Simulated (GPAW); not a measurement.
Consider In (Im-3m).

```xyz
1
Lattice="-1.8825 1.8825 1.8825 1.8825 -1.8825 1.8825 1.8825 1.8825 -1.8825" Properties=species:S:1:pos:R:3 pbc="T T T"
In    0.0000    0.0000    0.0000
```

Absorber: atom 1, with 8 In at 3.26 Å and 6 In at 3.77 Å (cube and octahedron, as in bcc, site symmetry m-3m). Method: GPAW, LDA, excited-electron core hole (neutral cell), 8-atom cell with 6.5 Å between holes, 5×5×5 k points, dipole transitions, Gaussian full width 7.91 eV.

This is not the structure that In takes at ambient pressure and room temperature (space group No. 139); it is a model or a phase of other conditions.

**Question.** Predict the near-edge structure at the In K edge.

Main maxima up to 28 eV above the zero (height): 4.6 eV (1.28) and 26.4 eV (1.00). A K edge sees empty p states on the absorber. 

The In K spectrum (energy from the lowest empty level; intensity scaled to a mean of 1 over the first 20 eV):

```csv
E (eV),intensity
-2.0,0.43
-1.5,0.51
-1.0,0.60
-0.5,0.69
0.0,0.78
0.5,0.87
1.0,0.95
1.5,1.03
2.0,1.10
2.5,1.16
3.0,1.21
3.5,1.25
4.0,1.27
4.5,1.28
5.0,1.27
5.5,1.26
6.0,1.23
6.5,1.20
7.0,1.16
7.5,1.11
8.0,1.07
8.5,1.02
9.0,0.98
9.5,0.95
10.0,0.91
10.5,0.89
11.0,0.87
11.5,0.86
12.0,0.85
12.5,0.85
13.0,0.86
13.5,0.86
14.0,0.87
14.5,0.88
15.0,0.88
15.5,0.89
16.0,0.90
16.5,0.90
17.0,0.90
17.5,0.91
18.0,0.91
18.5,0.91
19.0,0.91
19.5,0.91
20.0,0.91
20.5,0.91
21.0,0.92
21.5,0.92
22.0,0.93
22.5,0.94
23.0,0.95
23.5,0.96
24.0,0.97
24.5,0.98
25.0,0.99
25.5,1.00
26.0,1.00
26.5,1.00
27.0,1.00
27.5,0.99
28.0,0.98
28.5,0.96
29.0,0.94
29.5,0.92
30.0,0.89
30.5,0.86
31.0,0.84
31.5,0.81
```

The script folds with a Gaussian, whereas the core hole's own line is a Lorentzian, so the onset is too steep and the first peak too high. The structure is a computed Materials Project entry and may be a hypothetical form.

Measured cost of the runs behind these results (GPAW, LDA, In, cutoff 430 eV), all on 4 MPI ranks of Intel Xeon Platinum 8488C (Sapphire Rapids), shared host:

| run | atoms | k-mesh | spectrum's k-mesh | empty bands | core hole | wall time |
| --- | --- | --- | --- | --- | --- | --- |
| SCF | 1 | 9×9×9 | – | – | – | 4 s |
| core-level spectrum | 8 | 5×5×5 | 5×5×5 | 130 | XCH | 46 s |

[Banner, clock and machine lines of the logs are left out without a mark of their own.]

[Logs are printed without paths, hosts, clocks, repeated set-up lines and the standing remarks that a program may print on its own settings, such as how far it seeks lower states.]

[Hosts, paths, dates, database ids (printed as entryN), source tags and the programs' standing remarks are cut or masked in the printed files.]

[Lists of maxima count a maximum above −3 eV only where it reaches 4 % of the highest in the window and stands out from its surroundings by 2 % of it (1.5 % where it reaches 55 %); shoulders and weaker maxima are passed over, and of the rest the first, up to two pre-edge ones and the few strongest are named.]
